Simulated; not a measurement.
# Collinear magnetic orders of CrTe2, part 2 of 2

Wanted: the moments of CrTe2 and the energy of each order that was tried.

Plane-wave spin-polarised DFT; first run at PBEsol; each input names its own settings.

So far, largest site moment (μB): step 2 (start 1: ferro +) 2.70.

## 3. Order 2, typed as antiferro q=(0,1/2,1/2) +− (continued)

Level of this step: PBEsol; plane-wave spin-polarised DFT, collinear, default PAW files, self-consistent single point.

Site moment by atom:

| atom | site moment (μB) |
| --- | --- |
| Cr1 | 2.62 |
| Cr2 | -2.62 |
| Te3 | 0.02 |
| Te4 | -0.02 |
| Te5 | -0.02 |
| Te6 | 0.02 |

The run ends antiferromagnetic, with moments up to 2.62 μB, 27.8 meV an atom above the first run in free energy.

## 4. Order 3, typed as antiferro q=(0,1/2,0) +−

The density is converged from the given moments; the state reached depends on that start.

This order needs a doubled cell of 6 atoms.

This run holds the same structure in another cell (c 7.305 → 6.200 Å, α 58.1 → 90.0°, β 105.3 → 90.0°).

input.yaml

```yaml
crystal:
  lattice:
    - [3.8632595901, 0.0, 0.0]
    - [-3.8632595902, 6.691361893, 0.0]
    - [0.0, 0.0, 6.1995532122]
  atoms:
    - { symbol: Cr, position: [0.0, 0.0, 0.5], spin: 3.0 }
    - { symbol: Cr, position: [0.0, 0.5, 0.5], spin: -3.0 }
    - { symbol: Te, position: [0.33333333, 0.333333335, 0.25212453] }
    - { symbol: Te, position: [0.33333333, 0.833333335, 0.25212453] }
    - { symbol: Te, position: [0.66666667, 0.166666665, 0.74787547] }
    - { symbol: Te, position: [0.66666667, 0.666666665, 0.74787547] }
magnetization:
  spin_polarized: true
kpoints:
  mp_grid: { grid: [10, 5, 6] }
hamiltonian:
  xc: pbesol
scf:
  occupations: { method: fermi_dirac, width: 0.1 }
  lower_state_search: "off"
checkpoint:
  write: ground.run
  compress: false
  write_wavefunctions: false
  write_every: 100000
```

On the command line:

```
$ dft run input.yaml --threads 4 --pin off --max-ram 8192MiB --backend cpu --events-out ev --progress --plain --runs-dir out
```

Numbers of over 12 decimals in the logs are rounded to 6 here.

The log of the run:

```text
[...]
Crystal: 6 atoms, lattice volume = 160.261 Å³
Basis set: ecut = 420 eV, 3123 PW (Γ)
Bands: 59, of which v1, the nominal top of the filled ones, is band 46 counted from 1 (45 counted from 0)
Symmetry: 4 space group operations
[...]
k-points: 96 of 300
[...]
Starting moments: Σ|m| = 6 μB on 2 of 6 sites
[...]
Per-site moments (μB) at R_I (Å): [(2.627513, 1.117291), (-2.627513, 1.117291), (0.028129, 1.117291), (-0.028129, 1.117291), (-0.028129, 1.117291), (0.028129, 1.117291)]
Free energy (F): -34305.062434 eV
[...]
Internal energy: -34304.934965 eV  (E = F + TS)
E sigma→0 (E₀):  -34304.998699 eV
Entropy (-TS):   -0.127469 eV (-21.245 meV/atom)
Fermi energy:    9.636699 eV
[...]
[key lines of the parts left out:]
SCF converged after 13 iterations
Magnetization: 0.0000 μB (46.0000 up, 46.0000 down)
```

It took 21 s on 4 threads of AMD EPYC 7R13 (Zen 3), shared host; peak memory 1.3 GiB; 81 s of CPU time.

Site moment by atom:

```
atom  site moment (μB)
 Cr1              2.63
 Cr2             -2.63
 Te3              0.03
 Te4             -0.03
 Te5             -0.03
 Te6              0.03
```

The run ends antiferromagnetic, with moments up to 2.63 μB, 25.7 meV an atom above the first run in free energy.

## 5. Run 4 (antiferro q=(0,0,1/2) +−)

The cell is doubled to 6 atoms to hold this order.

This run holds the same structure in another cell (b 7.727 → 3.863 Å, c 6.200 → 12.399 Å).

input.yaml, the sections that differ from step 4:

```yaml
crystal:
  lattice:
    - [3.8632595901, 0.0, 0.0]
    - [-1.9316297951, 3.3456809465, 0.0]
    - [0.0, 0.0, 12.3991064244]
  atoms:
    - { symbol: Cr, position: [0.0, 0.0, 0.25], spin: 3.0 }
    - { symbol: Cr, position: [0.0, 0.0, 0.75], spin: -3.0 }
    - { symbol: Te, position: [0.33333333, 0.66666667, 0.126062265] }
    - { symbol: Te, position: [0.33333333, 0.66666667, 0.626062265] }
    - { symbol: Te, position: [0.66666667, 0.33333333, 0.373937735] }
    - { symbol: Te, position: [0.66666667, 0.33333333, 0.873937735] }
kpoints:
  mp_grid: { grid: [10, 10, 3] }
# magnetization, hamiltonian, scf, checkpoint: as in step 4
```

The log of the run:

```text
[...]
Crystal: 6 atoms, lattice volume = 160.261 Å³
Basis set: ecut = 420 eV, 3125 PW (Γ)
Bands: 59, of which v1, the nominal top of the filled ones, is band 46 counted from 1 (45 counted from 0)
Symmetry: 12 space group operations
[...]
k-points: 36 of 300
[...]
Starting moments: Σ|m| = 6 μB on 2 of 6 sites
[...]
Per-site moments (μB) at R_I (Å): [(2.740523, 1.117291), (-2.740523, 1.117291), (-0.135203, 1.117291), (0.135203, 1.117291), (-0.135203, 1.117291), (0.135203, 1.117291)]
Free energy (F): -34305.198725 eV
[...]
Internal energy: -34305.081713 eV  (E = F + TS)
E sigma→0 (E₀):  -34305.140219 eV
Entropy (-TS):   -0.117012 eV (-19.502 meV/atom)
Fermi energy:    9.620094 eV
[...]
[key lines of the parts left out:]
SCF converged after 12 iterations
Magnetization: 0.0000 μB (46.0000 up, 46.0000 down)
```

Run time: 6.3 s. Hardware: 4 threads; peak memory 0.83 GiB; 23 s of CPU time.

The run ends antiferromagnetic, with moments up to 2.74 μB, 2.99 meV an atom above the first run in free energy.

## 6. Energies of the orders

Lowest of the starts tried; no proof of the ground state. Ranking, by row:

```csv
typed order,final state,order kept,energy over the lowest (meV an atom),energy (meV a magnetic atom),largest moment (μB),net moment (μB a cell),atoms
ferro +,ferromagnetic,yes,0,0,2.701,2.45,3
"antiferro q=(0,0,1/2) +-",antiferromagnetic,yes,2.994,8.982,2.741,0,6
"antiferro q=(0,1/2,0) +-",antiferromagnetic,yes,25.71,77.13,2.628,0,6
"antiferro q=(0,1/2,1/2) +-",antiferromagnetic,yes,27.76,83.29,2.622,0,6
```

## 7. Summary of results

```json
{"lowest state found": "ferromagnetic (typed ferro +)", "largest site moment in that state": "2.70 μB", "net moment a cell in that state": "2.45 μB", "next state": "antiferromagnetic, 8.98 meV a magnetic atom higher"}
```

Of the runs that finished, the ferromagnetic state from the start «ferro +» lies lowest, with moments up to 2.70 μB, 9.0 meV a magnetic atom below the next, an antiferromagnetic state. The moments on Cr change by no more than 5 % between the orders, so they keep their size. These are free energies at a smearing of 0.1 eV.

Caveats: The k meshes of the cells are not all equivalent, which blurs small differences. Only free energies at a smearing of 0.1 eV are compared; with states at the Fermi level the differences shift at zero width. Only the starts of this study were tried, which is no proof of the ground state: further patterns and wavevectors are not in the ranking. The cell is a computed entry of a database, at its computed volume; whether it is the phase that this substance takes at low temperature was not checked, so the results belong to this structure alone. The program's own search for lower states was off in the run that this rests on. This state has no gap, for one spin at least. Whether the real crystal is a metal was not checked: correlation or a distortion that this level or cell lacks can open a gap in such compounds.

[Logs and program files are shortened in this print: banners, set-up blocks, solver, clock and traceback lines can be left out without a mark of their own.]

[Logs are printed without paths, hosts, clocks, repeated set-up lines and the standing remarks that a program may print on its own settings, such as how far it seeks lower states.]

[Hosts, paths, dates, database ids (printed as entryN), source tags and the programs' standing remarks are cut or masked in the printed files.]

[Where a cell is said to come from a database of computed structures, the database is the Materials Project.]
